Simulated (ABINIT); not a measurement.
# BaTiO3 (P4mm): a self-consistent loop beyond G0W0, cycle by cycle, part 3 of 5

How far does self-consistency move the gap of BaTiO3 (P4mm)?

ABINIT 10.8.3; PBE and many-body steps on it, plane waves. Known limits of the many-body steps: not at the basis limit; no spin-orbit coupling; coarse k mesh.

So far. Step 11 (QSGW, cycle 3): Against the cycle before, the gap moves by −0.389 eV.

## 13. Screening, 4×4×4 mesh, 56 bands, screening to 87.1 eV

This step: RPA screening on PBE from quasiparticle energies and orbitals, plane waves, norm-conserving pseudopotentials.

run.abi reads:

```
acell 3*1.0 Angstrom
rprim 
  3.990480000000 0.000000000000 0.000000000000
  0.000000000000 3.990480000000 0.000000000000
  0.000000000000 0.000000000000 4.023030000000
ntypat 3
znucl 56 22 8
natom 5
typat 1 2 3 3 3
xred 
  0.000000000000 0.000000000000 0.000000000000
  0.500000000000 0.500000000000 0.522000000000
  0.500000000000 0.500000000000 0.979000000000
  0.500000000000 0.000000000000 0.488000000000
  0.000000000000 0.500000000000 0.488000000000
pp_dirpath "pseudos"
pseudos "Ba.upf, Ti.upf, O.upf"
ecut 38
ngkpt 4 4 4
nshiftk 1
shiftk 0 0 0
kptopt 1
chksymbreak 0
istwfk *1
occopt 1
irdwfk 1
optdriver 3
nband 56
ecuteps 3.2
inclvkb 2
awtr 1
symchi 1
irdqps 1
gwcalctyp 28
nqptdm 17
qptdm 
  0.2500000000 0.0000000000 0.0000000000
  0.5000000000 0.0000000000 0.0000000000
  0.2500000000 0.2500000000 0.0000000000
  0.5000000000 0.2500000000 0.0000000000
  0.5000000000 0.5000000000 0.0000000000
  0.0000000000 0.0000000000 0.2500000000
  0.2500000000 0.0000000000 0.2500000000
  0.5000000000 0.0000000000 0.2500000000
  0.2500000000 0.2500000000 0.2500000000
  0.5000000000 0.2500000000 0.2500000000
  0.5000000000 0.5000000000 0.2500000000
  0.0000000000 0.0000000000 0.5000000000
  0.2500000000 0.0000000000 0.5000000000
  0.5000000000 0.0000000000 0.5000000000
  0.2500000000 0.2500000000 0.5000000000
  0.5000000000 0.2500000000 0.5000000000
  0.5000000000 0.5000000000 0.5000000000
indata_prefix "in"
outdata_prefix "out"
tmpdata_prefix "tmp"
```

mrgscr.stdin reads:

```
2
merged
q0_SCR
out_SCR
1
```

Run with:

```
$ OMP_NUM_THREADS=1 mpirun -n 4 abinit run.abi > log; mrgscr < mrgscr.stdin
```

The program printed:

```text
.Version 10.8.3 of ABINIT. v10.8.2 released Aug 2026.

 Symmetries : space group P4 m m (# 99); Bravais tP (primitive tetrag.)
[... echo of the input left out ...]
== DATASET  1 ==================================================================
-   mpi_nproc: 4, omp_nthreads: 1 (-1 if OMP is not activated)

--- !DatasetInfo
iteration_state: {dtset: 1, }
dimensions: {natom: 5, nkpt: 18, mband: 56, nsppol: 1, nspinor: 1, nspden: 1, mpw: 4868, }
cutoff_energies: {ecut:  38.0, pawecutdg:  -1.0, }
[...]
q-point number  1        q = ( 0.250000, 0.000000, 0.000000) [r.l.u.]
--------------------------------------------------------------------------------
[... chi0 elements left out ...]
  Average fulfillment of the sum rule on Im[epsilon] for q-point    2 :     62.08  [%]

--------------------------------------------------------------------------------
  q-point number  2        q = ( 0.500000, 0.000000, 0.000000) [r.l.u.]
--------------------------------------------------------------------------------
[... chi0 elements left out ...]
  Average fulfillment of the sum rule on Im[epsilon] for q-point    3 :     52.98  [%]

 [... 15 further q-points ...]
```

Elapsed: 40 s, on 4 MPI ranks of Arm Neoverse V1, shared host; peak memory 1 GiB.

This step gave:

| Property | Result |
| --- | --- |
| plasma frequency | 29.34 eV |
| plane waves in the screening matrix | 123 |

This screening reads the quasiparticle levels of the cycle before.

## 14. QSGW, cycle 4

This step: QSGW on PBE, plane waves, norm-conserving pseudopotentials.

run.abi, as its differences from that of step 13:

```diff
@@ -26,12 +26,10 @@
 irdwfk 1
-optdriver 3
+optdriver 4
 nband 56
-ecuteps 3.2
-inclvkb 2
-awtr 1
-symchi 1
-irdqps 1
 gwcalctyp 28
-nqptdm 17
-qptdm 
+ecutsigx 38
+symsigma 0
+nkptgw 18
+kptgw 
+  0.0000000000 0.0000000000 0.0000000000
   0.2500000000 0.0000000000 0.0000000000
@@ -53,2 +51,26 @@
   0.5000000000 0.5000000000 0.5000000000
+bdgw 
+  12 26
+  12 26
+  12 26
+  12 26
+  12 26
+  12 26
+  12 26
+  12 26
+  12 26
+  12 26
+  12 26
+  12 26
+  12 26
+  12 26
+  12 26
+  12 26
+  12 26
+  12 26
+ecuteps 3.2
+irdscr 1
+ppmodel 1
+irdqps 1
+rhoqpmix 0.3
 indata_prefix "in"
```

Run with:

```
$ OMP_NUM_THREADS=1 mpirun -n 4 abinit run.abi > log
```

The program printed:

```text
.Version 10.8.3 of ABINIT. v10.8.2 released Aug 2026.

 Symmetries : space group P4 m m (# 99); Bravais tP (primitive tetrag.)
[... echo of the input left out ...]
== DATASET  1 ==================================================================
-   mpi_nproc: 4, omp_nthreads: 1 (-1 if OMP is not activated)

--- !DatasetInfo
iteration_state: {dtset: 1, }
dimensions: {natom: 5, nkpt: 18, mband: 56, nsppol: 1, nspinor: 1, nspden: 1, mpw: 4868, }
cutoff_energies: {ecut:  38.0, pawecutdg:  -1.0, }
[...]
.  kptgw no:  3; Maximum DeltaE = (   0.112   0.006) for band index: 13
[...]
.  kptgw no: 17; Maximum DeltaE = (   0.085   0.003) for band index: 12
.  kptgw no: 18; Maximum DeltaE = (  -0.186  -0.003) for band index: 10

== END DATASET(S) ==============================================================
================================================================================

 -outvars: echo values of variables after computation  --------
           etotal      0.0000000000E+00
            nband          56
             nkpt          18
          spgroup          99
 [... the other variables as echoed above ...]

 Calculation completed.
```

It took 4 min on 4 MPI ranks; peak memory 2.4 GiB.

This step gave:

* quasiparticle gap on the mesh: 3.479 eV
* gap of the density functional on the mesh: 1.851 eV
* k of the valence top: 0.5, 0.5, 0.5
* k of the conduction bottom: 0, 0, 0
* least direct quasiparticle gap on the computed points: 3.901 eV

Against the cycle before, the gap moves by −0.411 eV.

## 15. Screening, 4×4×4 mesh, 56 bands, screening to 87.1 eV

This step: RPA screening on PBE, plane waves, norm-conserving pseudopotentials.

run.abi reads:

```
acell 3*1.0 Angstrom
rprim 
  3.990480000000 0.000000000000 0.000000000000
  0.000000000000 3.990480000000 0.000000000000
  0.000000000000 0.000000000000 4.023030000000
ntypat 3
znucl 56 22 8
natom 5
typat 1 2 3 3 3
xred 
  0.000000000000 0.000000000000 0.000000000000
  0.500000000000 0.500000000000 0.522000000000
  0.500000000000 0.500000000000 0.979000000000
  0.500000000000 0.000000000000 0.488000000000
  0.000000000000 0.500000000000 0.488000000000
pp_dirpath "pseudos"
pseudos "Ba.upf, Ti.upf, O.upf"
ecut 38
ngkpt 4 4 4
nshiftk 1
shiftk 0 0 0
kptopt 1
chksymbreak 0
istwfk *1
occopt 1
irdwfk 1
optdriver 3
nband 56
ecuteps 3.2
inclvkb 2
awtr 1
symchi 1
gwcalctyp 28
mbpt_sciss 2.000 eV
nqptdm 1
qptdm 
  0 0 0
indata_prefix "in"
outdata_prefix "out"
tmpdata_prefix "tmp"
```

The program printed:

```text
.Version 10.8.3 of ABINIT. v10.8.2 released Aug 2026.

 Symmetries : space group P4 m m (# 99); Bravais tP (primitive tetrag.)
[... echo of the input left out ...]
== DATASET  1 ==================================================================
-   mpi_nproc: 4, omp_nthreads: 1 (-1 if OMP is not activated)

--- !DatasetInfo
iteration_state: {dtset: 1, }
dimensions: {natom: 5, nkpt: 18, mband: 56, nsppol: 1, nspinor: 1, nspden: 1, mpw: 4868, }
cutoff_energies: {ecut:  38.0, pawecutdg:  -1.0, }
[...]
[... chi0 elements left out ...]
 For q-point:  0.000010 0.000020 0.000030
  dielectric constant =   4.7192
  dielectric constant without local fields =   5.0765

  Average fulfillment of the sum rule on Im[epsilon] for q-point    1 :     41.62  [%]
[... wings left out ...]
== END DATASET(S) ==============================================================
================================================================================

 -outvars: echo values of variables after computation  --------
           etotal      0.0000000000E+00
            nband          56
             nkpt          18
          spgroup          99
 [... the other variables as echoed above ...]

 Calculation completed.
```

It took 15 s on 4 MPI ranks; peak memory 1.1 GiB.

This step gave:

```
ε∞ with local fields, on this mesh, along the program's q direction : 4.719
the same without local fields                                       : 5.077
plasma frequency                                                    : 29.34 eV
plane waves in the screening matrix                                 : 123
```

This screening uses the functional's bands under a rigid shift, the mean opening of the cycle before.

## 16. Screening, 4×4×4 mesh, 56 bands, screening to 87.1 eV

This step: RPA screening on PBE from quasiparticle energies and orbitals, plane waves, norm-conserving pseudopotentials.

run.abi, as its differences from that of step 15:

```diff
@@ -32,7 +32,23 @@
 symchi 1
+irdqps 1
 gwcalctyp 28
-mbpt_sciss 2.000 eV
-nqptdm 1
+nqptdm 17
 qptdm 
-  0 0 0
+  0.2500000000 0.0000000000 0.0000000000
+  0.5000000000 0.0000000000 0.0000000000
+  0.2500000000 0.2500000000 0.0000000000
+  0.5000000000 0.2500000000 0.0000000000
+  0.5000000000 0.5000000000 0.0000000000
+  0.0000000000 0.0000000000 0.2500000000
+  0.2500000000 0.0000000000 0.2500000000
+  0.5000000000 0.0000000000 0.2500000000
+  0.2500000000 0.2500000000 0.2500000000
+  0.5000000000 0.2500000000 0.2500000000
+  0.5000000000 0.5000000000 0.2500000000
+  0.0000000000 0.0000000000 0.5000000000
+  0.2500000000 0.0000000000 0.5000000000
+  0.5000000000 0.0000000000 0.5000000000
+  0.2500000000 0.2500000000 0.5000000000
+  0.5000000000 0.2500000000 0.5000000000
+  0.5000000000 0.5000000000 0.5000000000
 indata_prefix "in"
```

mrgscr.stdin is that of step 13.

Run with:

```
$ OMP_NUM_THREADS=1 mpirun -n 4 abinit run.abi > log; mrgscr < mrgscr.stdin
```

The program printed:

```text
.Version 10.8.3 of ABINIT. v10.8.2 released Aug 2026.

 Symmetries : space group P4 m m (# 99); Bravais tP (primitive tetrag.)
[... echo of the input left out ...]
== DATASET  1 ==================================================================
-   mpi_nproc: 4, omp_nthreads: 1 (-1 if OMP is not activated)

--- !DatasetInfo
iteration_state: {dtset: 1, }
dimensions: {natom: 5, nkpt: 18, mband: 56, nsppol: 1, nspinor: 1, nspden: 1, mpw: 4868, }
cutoff_energies: {ecut:  38.0, pawecutdg:  -1.0, }
[...]
q-point number  1        q = ( 0.250000, 0.000000, 0.000000) [r.l.u.]
--------------------------------------------------------------------------------
[... chi0 elements left out ...]
  Average fulfillment of the sum rule on Im[epsilon] for q-point    2 :     61.85  [%]

--------------------------------------------------------------------------------
  q-point number  2        q = ( 0.500000, 0.000000, 0.000000) [r.l.u.]
--------------------------------------------------------------------------------
[... chi0 elements left out ...]
  Average fulfillment of the sum rule on Im[epsilon] for q-point    3 :     52.80  [%]

 [... 15 further q-points ...]
```

Elapsed: 41 s, on 4 MPI ranks; peak memory 1 GiB; 2.7 min of CPU time.

This step gave:

| Quantity | Value |
| --- | --- |
| plasma frequency | 29.34 eV |
| plane waves in the screening matrix | 123 |

This screening reads the quasiparticle levels of the cycle before.

## 17. QSGW, cycle 5

This step: QSGW on PBE, plane waves, norm-conserving pseudopotentials.

run.abi, as its differences from that of step 16:

```diff
@@ -26,12 +26,10 @@
 irdwfk 1
-optdriver 3
+optdriver 4
 nband 56
-ecuteps 3.2
-inclvkb 2
-awtr 1
-symchi 1
-irdqps 1
 gwcalctyp 28
-nqptdm 17
-qptdm 
+ecutsigx 38
+symsigma 0
+nkptgw 18
+kptgw 
+  0.0000000000 0.0000000000 0.0000000000
   0.2500000000 0.0000000000 0.0000000000
@@ -53,2 +51,26 @@
   0.5000000000 0.5000000000 0.5000000000
+bdgw 
+  12 26
+  12 26
+  12 26
+  12 26
+  12 26
+  12 26
+  12 26
+  12 26
+  12 26
+  12 26
+  12 26
+  12 26
+  12 26
+  12 26
+  12 26
+  12 26
+  12 26
+  12 26
+ecuteps 3.2
+irdscr 1
+ppmodel 1
+irdqps 1
+rhoqpmix 0.3
 indata_prefix "in"
```

Run with:

```
$ OMP_NUM_THREADS=1 mpirun -n 4 abinit run.abi > log
```

The program printed:

```text
.Version 10.8.3 of ABINIT. v10.8.2 released Aug 2026.

 Symmetries : space group P4 m m (# 99); Bravais tP (primitive tetrag.)
[... echo of the input left out ...]
== DATASET  1 ==================================================================
-   mpi_nproc: 4, omp_nthreads: 1 (-1 if OMP is not activated)

--- !DatasetInfo
iteration_state: {dtset: 1, }
dimensions: {natom: 5, nkpt: 18, mband: 56, nsppol: 1, nspinor: 1, nspden: 1, mpw: 4868, }
cutoff_energies: {ecut:  38.0, pawecutdg:  -1.0, }
[...]
.  kptgw no:  3; Maximum DeltaE = (   0.068   0.001) for band index:  1
[...]
.  kptgw no: 17; Maximum DeltaE = (   0.056   0.001) for band index:  1
.  kptgw no: 18; Maximum DeltaE = (   0.054   0.002) for band index:  1

== END DATASET(S) ==============================================================
================================================================================

 -outvars: echo values of variables after computation  --------
           etotal      0.0000000000E+00
            nband          56
             nkpt          18
          spgroup          99
 [... the other variables as echoed above ...]

 Calculation completed.
```

Elapsed: 4 min, on 4 MPI ranks; peak memory 2.4 GiB.

Numbers from this step:

| Item | Value |
| --- | --- |
| quasiparticle gap on the mesh | 3.348 eV |
| gap of the density functional on the mesh | 1.851 eV |
| k of the valence top | 0.5, 0.5, 0.5 |
| k of the conduction bottom | 0, 0, 0 |
| least direct quasiparticle gap on the computed points | 3.774 eV |

Against the cycle before, the gap moves by −0.131 eV.

## 18. Screening, 4×4×4 mesh, 56 bands, screening to 87.1 eV

This step: RPA screening on PBE, plane waves, norm-conserving pseudopotentials.

run.abi reads:

```
acell 3*1.0 Angstrom
rprim 
  3.990480000000 0.000000000000 0.000000000000
  0.000000000000 3.990480000000 0.000000000000
  0.000000000000 0.000000000000 4.023030000000
ntypat 3
znucl 56 22 8
natom 5
typat 1 2 3 3 3
xred 
  0.000000000000 0.000000000000 0.000000000000
  0.500000000000 0.500000000000 0.522000000000
  0.500000000000 0.500000000000 0.979000000000
  0.500000000000 0.000000000000 0.488000000000
  0.000000000000 0.500000000000 0.488000000000
pp_dirpath "pseudos"
pseudos "Ba.upf, Ti.upf, O.upf"
ecut 38
ngkpt 4 4 4
nshiftk 1
shiftk 0 0 0
kptopt 1
chksymbreak 0
istwfk *1
occopt 1
irdwfk 1
optdriver 3
nband 56
ecuteps 3.2
inclvkb 2
awtr 1
symchi 1
gwcalctyp 28
mbpt_sciss 1.880 eV
nqptdm 1
qptdm 
  0 0 0
indata_prefix "in"
outdata_prefix "out"
tmpdata_prefix "tmp"
```

The program printed:

```text
.Version 10.8.3 of ABINIT. v10.8.2 released Aug 2026.

 Symmetries : space group P4 m m (# 99); Bravais tP (primitive tetrag.)
[... echo of the input left out ...]
== DATASET  1 ==================================================================
-   mpi_nproc: 4, omp_nthreads: 1 (-1 if OMP is not activated)

--- !DatasetInfo
iteration_state: {dtset: 1, }
dimensions: {natom: 5, nkpt: 18, mband: 56, nsppol: 1, nspinor: 1, nspden: 1, mpw: 4868, }
cutoff_energies: {ecut:  38.0, pawecutdg:  -1.0, }
[...]
[... chi0 elements left out ...]
 For q-point:  0.000010 0.000020 0.000030
  dielectric constant =   4.7693
  dielectric constant without local fields =   5.1334

  Average fulfillment of the sum rule on Im[epsilon] for q-point    1 :     41.42  [%]
[... wings left out ...]
== END DATASET(S) ==============================================================
================================================================================

 -outvars: echo values of variables after computation  --------
           etotal      0.0000000000E+00
            nband          56
             nkpt          18
          spgroup          99
 [... the other variables as echoed above ...]

 Calculation completed.
```

The job ended after 15 s (4 MPI ranks; peak memory 1.1 GiB).

This step gave:

| Quantity | Value |
| --- | --- |
| ε∞ with local fields, on this mesh, along the program's q direction | 4.769 |
| the same without local fields | 5.133 |
| plasma frequency | 29.34 eV |
| plane waves in the screening matrix | 123 |

This screening uses the functional's bands under a rigid shift, the mean opening of the cycle before.

## 19. Screening, 4×4×4 mesh, 56 bands, screening to 87.1 eV

This step: RPA screening on PBE from quasiparticle energies and orbitals, plane waves, norm-conserving pseudopotentials.

run.abi, as its differences from that of step 18:

```diff
@@ -32,7 +32,23 @@
 symchi 1
+irdqps 1
 gwcalctyp 28
-mbpt_sciss 1.880 eV
-nqptdm 1
+nqptdm 17
 qptdm 
-  0 0 0
+  0.2500000000 0.0000000000 0.0000000000
+  0.5000000000 0.0000000000 0.0000000000
+  0.2500000000 0.2500000000 0.0000000000
+  0.5000000000 0.2500000000 0.0000000000
+  0.5000000000 0.5000000000 0.0000000000
+  0.0000000000 0.0000000000 0.2500000000
+  0.2500000000 0.0000000000 0.2500000000
+  0.5000000000 0.0000000000 0.2500000000
+  0.2500000000 0.2500000000 0.2500000000
+  0.5000000000 0.2500000000 0.2500000000
+  0.5000000000 0.5000000000 0.2500000000
+  0.0000000000 0.0000000000 0.5000000000
+  0.2500000000 0.0000000000 0.5000000000
+  0.5000000000 0.0000000000 0.5000000000
+  0.2500000000 0.2500000000 0.5000000000
+  0.5000000000 0.2500000000 0.5000000000
+  0.5000000000 0.5000000000 0.5000000000
 indata_prefix "in"
```

mrgscr.stdin is that of step 16.

Run with:

```
$ OMP_NUM_THREADS=1 mpirun -n 4 abinit run.abi > log; mrgscr < mrgscr.stdin
```

The program printed:

```text
.Version 10.8.3 of ABINIT. v10.8.2 released Aug 2026.

 Symmetries : space group P4 m m (# 99); Bravais tP (primitive tetrag.)
[... echo of the input left out ...]
== DATASET  1 ==================================================================
-   mpi_nproc: 4, omp_nthreads: 1 (-1 if OMP is not activated)

--- !DatasetInfo
iteration_state: {dtset: 1, }
dimensions: {natom: 5, nkpt: 18, mband: 56, nsppol: 1, nspinor: 1, nspden: 1, mpw: 4868, }
cutoff_energies: {ecut:  38.0, pawecutdg:  -1.0, }
[...]
q-point number  1        q = ( 0.250000, 0.000000, 0.000000) [r.l.u.]
--------------------------------------------------------------------------------
[... chi0 elements left out ...]
  Average fulfillment of the sum rule on Im[epsilon] for q-point    2 :     61.69  [%]

--------------------------------------------------------------------------------
  q-point number  2        q = ( 0.500000, 0.000000, 0.000000) [r.l.u.]
--------------------------------------------------------------------------------
[... chi0 elements left out ...]
  Average fulfillment of the sum rule on Im[epsilon] for q-point    3 :     52.68  [%]

 [... 15 further q-points ...]
```

Wall time 41 s (4 MPI ranks); peak memory 1 GiB; 2.7 min of CPU time.

Numbers from this step:

| Quantity | Value |
| --- | --- |
| plasma frequency | 29.34 eV |
| plane waves in the screening matrix | 123 |

This screening reads the quasiparticle levels of the cycle before.

## 20. QSGW, cycle 6

This step: QSGW on PBE, plane waves, norm-conserving pseudopotentials.

run.abi, as its differences from that of step 19:

```diff
@@ -26,12 +26,10 @@
 irdwfk 1
-optdriver 3
+optdriver 4
 nband 56
-ecuteps 3.2
-inclvkb 2
-awtr 1
-symchi 1
-irdqps 1
 gwcalctyp 28
-nqptdm 17
-qptdm 
+ecutsigx 38
+symsigma 0
+nkptgw 18
+kptgw 
+  0.0000000000 0.0000000000 0.0000000000
   0.2500000000 0.0000000000 0.0000000000
@@ -53,2 +51,26 @@
   0.5000000000 0.5000000000 0.5000000000
+bdgw 
+  12 26
+  12 26
+  12 26
+  12 26
+  12 26
+  12 26
+  12 26
+  12 26
+  12 26
+  12 26
+  12 26
+  12 26
+  12 26
+  12 26
+  12 26
+  12 26
+  12 26
+  12 26
+ecuteps 3.2
+irdscr 1
+ppmodel 1
+irdqps 1
+rhoqpmix 0.3
 indata_prefix "in"
```

Run with:

```
$ OMP_NUM_THREADS=1 mpirun -n 4 abinit run.abi > log
```

The program printed:

```text
.Version 10.8.3 of ABINIT. v10.8.2 released Aug 2026.

 Symmetries : space group P4 m m (# 99); Bravais tP (primitive tetrag.)
[... echo of the input left out ...]
== DATASET  1 ==================================================================
-   mpi_nproc: 4, omp_nthreads: 1 (-1 if OMP is not activated)

--- !DatasetInfo
iteration_state: {dtset: 1, }
dimensions: {natom: 5, nkpt: 18, mband: 56, nsppol: 1, nspinor: 1, nspden: 1, mpw: 4868, }
cutoff_energies: {ecut:  38.0, pawecutdg:  -1.0, }
[...]
.  kptgw no:  3; Maximum DeltaE = (   0.004   0.002) for band index: 13
[...]
.  kptgw no: 17; Maximum DeltaE = (   0.019   0.004) for band index: 12
.  kptgw no: 18; Maximum DeltaE = (   0.032  -0.004) for band index: 11

== END DATASET(S) ==============================================================
================================================================================

 -outvars: echo values of variables after computation  --------
           etotal      0.0000000000E+00
            nband          56
             nkpt          18
          spgroup          99
 [... the other variables as echoed above ...]

 Calculation completed.
```

Elapsed: 4 min, on 4 MPI ranks; peak memory 2.4 GiB; 16 min of CPU time.

This step gave:

```yaml
quasiparticle_gap_on_the_mesh: 3.434 eV
gap_of_the_density_functional_on_the_mesh: 1.851 eV
k_of_the_valence_top: 0.5, 0.5, 0.5
k_of_the_conduction_bottom: 0, 0, 0
least_direct_quasiparticle_gap_on_the_computed_points: 3.852 eV
```

Against the cycle before, the gap moves by +0.086 eV.

[end of part 3 of 5]

[Paths, hosts, dates, memory and timing lines, banners, echoed tables and standing remarks are left out of the program output.]

[Logs are printed without paths, hosts, clocks, repeated set-up lines and the standing remarks that a program may print on its own settings, such as how far it seeks lower states.]

[Runs of the session that timed out or met a known fault of the program may be left out.]

[Hosts, paths, dates, database ids (printed as entryN), source tags and the programs' standing remarks are cut or masked in the printed files.]

[G0W0 gaps are taken among the corrected bands and points alone; a level outside them can change the order at an edge.]

[Where the unnamed code stands beside ABINIT at settings called matched, ABINIT's density can come from a denser mesh and the files from another edition; pairs whose starting gaps differed by over 0.03 eV were left out, so agreement reads better than it is.]
